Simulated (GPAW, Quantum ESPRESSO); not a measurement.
# Near-edge structure at the O K edge of Ca3SnO (Pm-3m), part 3 of 4

Do two independent programs agree on the O K edge of Ca3SnO (Pm-3m)? The same cell and functional are run with XSpectra and with GPAW.

Quantum ESPRESSO 7.5 and GPAW 26.7.0; core-hole supercells, plane-wave PAW LDA.

So far. Step 8 (Spectrum with XCH, O atom 5 (Quantum ESPRESSO)): The total-energy difference is 534.97 eV. One term is added: -8.83 eV, since the hole is spin-paired here and a spin-polarised one costs that much less in the free atom (computed apart). The photon energy is then 526.14 eV. The functional leaves an error in such absolute values: in the free atom LDA prices this hole 4.1 eV below PBE (computed apart), and PBE is itself good to a few eV.

### Step 9. Another broadening

Level of this step: X-ray absorption near-edge structure, plane-wave PAW LDA, one-electron final states by a Lanczos continued fraction (Quantum ESPRESSO).

The final state's lifetime shortens with energy, so measured features broaden above the edge; the saved Lanczos coefficients are redrawn with a width that grows.

Contents of xspectra_plot.in:

```
&input_xspectra
   calculation='xanes_dipole', edge='K'
   prefix='x', outdir='tmp', xiabs=3, xe0=9.9543
   xonly_plot=.true., x_save_file='xanes.sav'
   xniter=3000, xcheck_conv=20, xerror=0.005
   xcoordcrys=.false., xepsilon(1)=1, xepsilon(2)=0, xepsilon(3)=0
/
&plot
   xnepoint=413, xemin=-10, xemax=45, terminator=.true., cut_occ_states=.true.
   gamma_mode='variable', gamma_energy(1)=4, gamma_energy(2)=25, gamma_value(1)=0.3, gamma_value(2)=2.5
/
&pseudos
   filecore='../O.wfc'
/
&cut_occ
   cut_desmooth=0.1, cut_stepl=0.05, cut_stepu=0.05, cut_ierror=1e-5
/
6 6 6 0 0 0
```

Command:

```sh
$ OMP_NUM_THREADS=1 xspectra.x -in xspectra_plot.in > xspectra_plot.out
```

Numbers of over 12 decimals in the logs are rounded to 6 here.

The log of the run:

```text
     [... banner and references ...]
Reading input_file
     -------------------------------------------------------------------------

     calculation: xanes_dipole

     xonly_plot: TRUE
        => only the spectrum plot

     main plot parameters:
        cut_occ_states: TRUE
        gamma_mode:  variable
        -> first, constant up to point ( 4.00, 0.30) [eV]
        -> then, linear up to point (25.00, 2.50) [eV]
        -> finally, constant up to xemax
        xemin [eV]: -10.00
        xemax [eV]:  45.00
        xnepoint:  413
[...]
xemin [eV]: -10.00
        xemax [eV]:  45.00
        xnepoint:  413
        energy-dependent broadening parameter:
         -> first, constant up to point ( 4.00, 0.30) [eV]
         -> then, linear up to point (25.00, 2.50) [eV]
         -> finally, constant up to xemax
        Core level energy [eV]:  -543.1
         (from electron binding energy of neutral atoms in X-ray data booklet)

     Cross-section successfully written in xanes.dat

     -------------------------------------------------------------------------
                                END JOB XSpectra
     -------------------------------------------------------------------------
[key lines of the parts left out:]
Fermi level [eV]:  10.3184
```

Wall time 3 s (1 MPI rank of Arm Neoverse V1, shared host); peak memory 0.05 GiB.

With a Lorentzian half width 0.3 eV up to 4 eV, rising linearly to 2.5 eV at 25 eV, the maxima are 0.7 eV (1.74), 1.7 eV (1.49), 3.6 eV (2.61), 6.6 eV (1.07) and 19.6 eV (0.85).

### Step 10. Ground state of the crystal (GPAW)

The second program starts from its own ground state, on the same cell and functional.

Contents of scf.py:

```python
import numpy as np
from ase import Atoms
from ase.parallel import parprint, paropen
from gpaw import GPAW, PW, FermiDirac, Mixer, MixerDif, setup_paths
from gpaw.test import gen
setup_paths.insert(0, '.')
gen('O', name='nch1s', xcname='LDA', corehole=(1, 0, 0), write_xml=True)
from gpaw.mpi import world
world.barrier()

atoms = Atoms('SnCa3O',
    cell=[[4.834, 0, 0],
     [0, 4.834, 0],
     [0, 0, 4.834]],
    scaled_positions=[[0, 0, 0],
     [0.5, 0.5, 0],
     [0.5, 0, 0.5],
     [0, 0.5, 0.5],
     [0.5, 0.5, 0.5]],
    pbc=True)
atoms.calc = calc = GPAW(legacy_gpaw=True, mode=PW(500, force_complex_dtype=True), xc='LDA', setups={4: 'nch1s'},
    kpts={'size': (5, 5, 5), 'gamma': True}, occupations=FermiDirac(0.05),
    charge=0, mixer=Mixer(0.1, 5, 50), maxiter=150,
    convergence={'density': 0.0001, 'eigenstates': 1e-6}, txt='scf.txt')
energy = atoms.get_potential_energy() + calc.get_reference_energy()
ef = calc.get_fermi_level()
out = dict(energy=energy, fermi=ef, forces=atoms.get_forces().tolist())
parprint(f'all-electron energy {energy:.4f} eV, Fermi level {ef:.4f} eV')
ev = np.array([[calc.get_eigenvalues(k, s) for k in range(len(calc.get_ibz_k_points()))] for s in range(calc.get_number_of_spins())])
out['homo'], out['lumo'], out['counts'] = ev[ev < ef].max(), ev[ev > ef].min(), sorted(set((ev < ef).sum((0, 2)).tolist()))
out['filled'] = (ev[:, 0] < ef).sum(1).tolist()
import json
with paropen('out.json', 'w') as f:
    json.dump(out, f)
```

Command:

```sh
$ OMP_NUM_THREADS=1 mpirun -n 4 gpaw python scf.py
```

The log of the run:

```text
Input parameters:
  convergence: {density: 0.0001,
                eigenstates: 1e-06}
  kpts: {gamma: True,
         size: (5, 5, 5)}
  maxiter: 150
  mixer: {backend: pulay,
          beta: 0.1,
          method: separate,
          nmaxold: 5,
          weight: 50}
  mode: {ecut: 500.0,
         force_complex_dtype: True,
         name: pw}
  occupations: {fixmagmom: False,
                name: fermi-dirac,
[...]
2s(2) :    -0.872866     1.079797
*s    :     0.127134
2p(4) :    -0.337925     0.876472
*p    :     0.662075
*d    :     0.000000
--------------------------------

Diagonalizing with gridspacing h=0.050

state   all-electron     PAW
-------------------------------
2s:      -0.872866    -0.873954
2p:      -0.337925    -0.341740
*d:                    0.050276
*f:                    0.077289
-------------------------------
all-electron energy -225318.6677 eV, Fermi level 6.3071 eV
[key lines of the parts left out:]
Converged after 21 iterations.
Dipole moment: (-0.000000, 0.000000, -0.000000) |e|*Ang
Free energy:    -25.935661
Fermi level: 6.30707
```

The mesh shows no gap, so the system is treated as a metal and the core electron is put at the Fermi level (neutral cell).

### Step 11. Spectrum without a core hole, O atom 5 (GPAW)

This cheap baseline ignores the attraction of the hole: it shows the absorber's empty states as they are in the ground state. The data set with a hole of occupation 0 only carries the core orbital.

Contents of xas.py:

```python
import numpy as np
from ase import Atoms
from ase.parallel import parprint, paropen
from gpaw import GPAW, PW, FermiDirac, Mixer, MixerDif, setup_paths
from gpaw.test import gen
setup_paths.insert(0, '.')
gen('O', name='nch1s', xcname='LDA', corehole=(1, 0, 0), write_xml=True)
from gpaw.mpi import world
world.barrier()

atoms = Atoms('SnCa3O',
    cell=[[4.834, 0, 0],
     [0, 4.834, 0],
     [0, 0, 4.834]],
    scaled_positions=[[0, 0, 0],
     [0.5, 0.5, 0],
     [0.5, 0, 0.5],
     [0, 0.5, 0.5],
     [0.5, 0.5, 0.5]],
    pbc=True)
atoms.calc = calc = GPAW(legacy_gpaw=True, mode=PW(500, force_complex_dtype=True), xc='LDA', setups={4: 'nch1s'},
    kpts={'size': (7, 7, 7), 'gamma': True}, occupations=FermiDirac(0.1),
    charge=0, mixer=Mixer(0.1, 5, 50), maxiter=150,
    convergence={'density': 0.0001, 'eigenstates': 1e-6}, txt='scf.txt')
energy = atoms.get_potential_energy() + calc.get_reference_energy()
ef = calc.get_fermi_level()
out = dict(energy=energy, fermi=ef, forces=atoms.get_forces().tolist())
parprint(f'all-electron energy {energy:.4f} eV, Fermi level {ef:.4f} eV')
ev = np.array([[calc.get_eigenvalues(k, s) for k in range(len(calc.get_ibz_k_points()))] for s in range(calc.get_number_of_spins())])
out['homo'], out['lumo'], out['counts'] = ev[ev < ef].max(), ev[ev > ef].min(), sorted(set((ev < ef).sum((0, 2)).tolist()))
out['filled'] = (ev[:, 0] < ef).sum(1).tolist()

from ase.units import Ha
from gpaw.xas import dipole_matrix_elements
nb = int(calc.get_number_of_electrons() / 2) + 70
top, nb = nb, nb + 8 + nb // 12
nscf = calc.fixed_density(kpts={'size': (7, 7, 7), 'gamma': True}, nbands=nb,
    convergence={'bands': top, 'eigenstates': 1e-5}, maxiter=60, txt='nscf.txt')
cell = atoms.cell.array
ops = [cell.T @ U.T @ np.linalg.inv(cell.T) for U in nscf.wfs.kd.symmetry.op_scc]
E = np.arange(-25, 34, 0.1)
fwhm = np.interp(E, [4, 25], [0.9, 3.5])
Y, X, zero, highest = 0, 0, 1e9, 1e9
for spin in range(nscf.get_number_of_spins()):
    wfs = nscf.wfs
    A = dipole_matrix_elements(wfs.setups[4])
    eps = np.zeros((wfs.kd.nibzkpts, nb))
    d = np.zeros((3, A.shape[1], wfs.kd.nibzkpts, nb), complex)
    for kpt in wfs.kpt_u:
        if kpt.s == spin and 4 in kpt.P_ani:
            eps[kpt.k] = kpt.eps_n * Ha
            d[:, :, kpt.k] = (kpt.weight * wfs.nspins / 2) ** 0.5 * np.inner(A, kpt.P_ani[4])
    world.sum(eps)
    world.sum(d)
    T = np.einsum('amkn,bmkn->abkn', d, d.conj()).real
    T = sum(np.einsum('ai,ijkn,bj->abkn', R, T, R) for R in ops) / len(ops)
    empty = eps > ef
    zero, highest = min(zero, eps[empty].min()), min(highest, eps[:, top - 1].min())
    lines = [(eps, T, empty)] if spin == 0 else lines + [(eps, T, empty)]
for eps, T, empty in lines:
    f = np.einsum('aakn->akn', T).reshape(3, -1)
    x = eps.ravel() - zero
    w = np.interp(x, E, fwhm) / 2.35482
    g = np.exp(-0.5 * ((E[:, None] - x) / w) ** 2) / (w * (2 * np.pi) ** 0.5)
    Y = Y + (f * empty.ravel()) @ g.T
    X = X + (f * ~empty.ravel()) @ g.T
out.update(E=E.round(2).tolist(), xas=Y.tolist(), xes=X.tolist(), zero=zero, valid=highest - zero, nk=len(eps), nb=nb)
for i in range(0, len(E), 10):
    parprint(f'{E[i]:7.2f}', *(f'{v:10.3e}' for v in Y[:, i]))
import json
with paropen('out.json', 'w') as f:
    json.dump(out, f)
```

Command:

```sh
$ OMP_NUM_THREADS=1 mpirun -n 4 gpaw python xas.py
```

The log of the run:

```text
Input parameters:
  convergence: {density: 0.0001,
                eigenstates: 1e-06}
  kpts: {gamma: True,
         size: (7, 7, 7)}
  maxiter: 150
  mixer: {backend: pulay,
          beta: 0.1,
          method: separate,
          nmaxold: 5,
          weight: 50}
  mode: {ecut: 500.0,
         force_complex_dtype: True,
         name: pw}
  occupations: {fixmagmom: False,
                name: fermi-dirac,
[...]
*p    :     0.662075
*d    :     0.000000
--------------------------------

Diagonalizing with gridspacing h=0.050

state   all-electron     PAW
-------------------------------
2s:      -0.872866    -0.873954
2p:      -0.337925    -0.341740
*d:                    0.050276
*f:                    0.077289
-------------------------------
all-electron energy -225318.6853 eV, Fermi level 6.2551 eV
[...]
32.00  7.981e-05  7.981e-05  7.981e-05
  33.00  8.222e-05  8.222e-05  8.222e-05
[key lines of the parts left out:]
Converged after 18 iterations.
Dipole moment: (0.000000, 0.000000, 0.000000) |e|*Ang
Free energy:    -25.955588
Fermi level: 6.25513
```

The O K spectrum, O atom 5, no core hole (energy from the lowest empty level; intensity scaled to a mean of 1 over the first 20 eV):

```
E (eV)  intensity
  -2.0       0.00
  -1.4       0.00
  -0.8       0.00
  -0.2       0.01
   0.4       0.12
   1.0       0.88
   1.6       1.55
   2.2       1.28
   2.8       1.19
   3.4       0.91
   4.0       0.94
   4.6       2.13
   5.2       3.00
   5.8       2.43
   6.4       1.43
   7.0       1.18
   7.6       1.47
   8.2       1.22
   8.8       0.77
   9.4       0.56
  10.0       0.52
  10.6       0.52
  11.2       0.53
  11.8       0.54
  12.4       0.58
  13.0       0.66
  13.6       0.76
  14.2       0.84
  14.8       0.85
  15.4       0.81
  16.0       0.77
  16.6       0.75
  17.2       0.76
  17.8       0.77
  18.4       0.77
  19.0       0.78
  19.6       0.81
  20.2       0.85
  20.8       0.88
  21.4       0.89
  22.0       0.86
  22.6       0.83
  23.2       0.79
  23.8       0.77
  24.4       0.74
  25.0       0.73
  25.6       0.72
  26.2       0.72
  26.8       0.73
  27.4       0.73
  28.0       0.74
  28.6       0.75
```

Main maxima below 24 eV (height): 1.7 eV (1.56), 5.2 eV (3.00), 7.7 eV (1.48), 14.6 eV (0.86) and 21.2 eV (0.89). 

The same matrix elements for filled bands give the O K emission of O atom 5 (ground-state approximation; energy from the lowest empty level, largest value 1):

```
E (eV)  emission
-24.00      0.00
-23.25      0.00
-22.50      0.00
-21.75      0.00
-21.00      0.00
-20.25      0.00
-19.50      0.00
-18.75      0.00
-18.00      0.00
-17.25      0.00
-16.50      0.00
-15.75      0.00
-15.00      0.00
-14.25      0.00
-13.50      0.00
-12.75      0.00
-12.00      0.00
-11.25      0.00
-10.50      0.00
 -9.75      0.00
 -9.00      0.00
 -8.25      0.00
 -7.50      0.00
 -6.75      0.00
 -6.00      0.06
 -5.25      0.72
 -4.50      0.88
 -3.75      0.13
 -3.00      0.01
 -2.25      0.04
 -1.50      0.03
 -0.75      0.01
  0.00      0.00
  0.75      0.00
  1.50      0.00
  2.25      0.00
  3.00      0.00
```

Emission maxima: -4.8 eV (1.00).

### Step 12. Reference energy of the supercell (GPAW)

Total energies of two programs can't be mixed, so the cell and mesh of GPAW's hole run get a reference energy of their own.

Changes to scf.py since step 10:

```diff
@@ -10,14 +10,19 @@
 
-atoms = Atoms('SnCa3O',
-    cell=[[4.834, 0, 0],
-     [0, 4.834, 0],
-     [0, 0, 4.834]],
+atoms = Atoms('Sn2Ca6O2',
+    cell=[[4.834, 0, 4.834],
+     [0, 4.834, 4.834],
+     [0, -4.834, 4.834]],
     scaled_positions=[[0, 0, 0],
+     [0, 0.5, 0.5],
+     [0.5, 0, 0.5],
      [0.5, 0.5, 0],
-     [0.5, 0, 0.5],
-     [0, 0.5, 0.5],
-     [0.5, 0.5, 0.5]],
+     [0.5, 0, 0],
+     [0.5, 0.5, 0.5],
+     [0, 0.5, 0],
+     [0, 0, 0.5],
+     [0.5, 0.25, 0.75],
+     [0.5, 0.75, 0.25]],
     pbc=True)
-atoms.calc = calc = GPAW(legacy_gpaw=True, mode=PW(500, force_complex_dtype=True), xc='LDA', setups={4: 'nch1s'},
-    kpts={'size': (5, 5, 5), 'gamma': True}, occupations=FermiDirac(0.05),
+atoms.calc = calc = GPAW(legacy_gpaw=True, mode=PW(500, force_complex_dtype=True), xc='LDA', setups={8: 'nch1s'},
+    kpts={'size': (5, 5, 5), 'gamma': True}, occupations=FermiDirac(0.1),
     charge=0, mixer=Mixer(0.1, 5, 50), maxiter=150,
```

Command:

```sh
$ OMP_NUM_THREADS=1 mpirun -n 4 gpaw python scf.py
```

The log of the run:

```text
Input parameters:
  convergence: {density: 0.0001,
                eigenstates: 1e-06}
  kpts: {gamma: True,
         size: (5, 5, 5)}
  maxiter: 150
  mixer: {backend: pulay,
          beta: 0.1,
          method: separate,
          nmaxold: 5,
          weight: 50}
  mode: {ecut: 500.0,
         force_complex_dtype: True,
         name: pw}
  occupations: {fixmagmom: False,
                name: fermi-dirac,
[...]
2s(2) :    -0.872866     1.079797
*s    :     0.127134
2p(4) :    -0.337925     0.876472
*p    :     0.662075
*d    :     0.000000
--------------------------------

Diagonalizing with gridspacing h=0.050

state   all-electron     PAW
-------------------------------
2s:      -0.872866    -0.873954
2p:      -0.337925    -0.341740
*d:                    0.050276
*f:                    0.077289
-------------------------------
all-electron energy -450637.3820 eV, Fermi level 6.2808 eV
[key lines of the parts left out:]
Converged after 18 iterations.
Dipole moment: (0.000000, -0.000000, 0.000000) |e|*Ang
Free energy:    -51.920669
Fermi level: 6.28076
```

Reference energy: -450637.382 eV with the cores included.

(Part 3 of 4 ends here.)

[Banner, clock and machine lines of the logs are left out without a mark of their own.]

[Logs are printed without paths, hosts, clocks, repeated set-up lines and the standing remarks that a program may print on its own settings, such as how far it seeks lower states.]

[Hosts, paths, dates, database ids (printed as entryN), source tags and the programs' standing remarks are cut or masked in the printed files.]

[Lists of maxima count a maximum above −3 eV only where it reaches 4 % of the highest in the window and stands out from its surroundings by 2 % of it (1.5 % where it reaches 55 %); shoulders and weaker maxima are passed over, and of the rest the first, up to two pre-edge ones and the few strongest are named.]
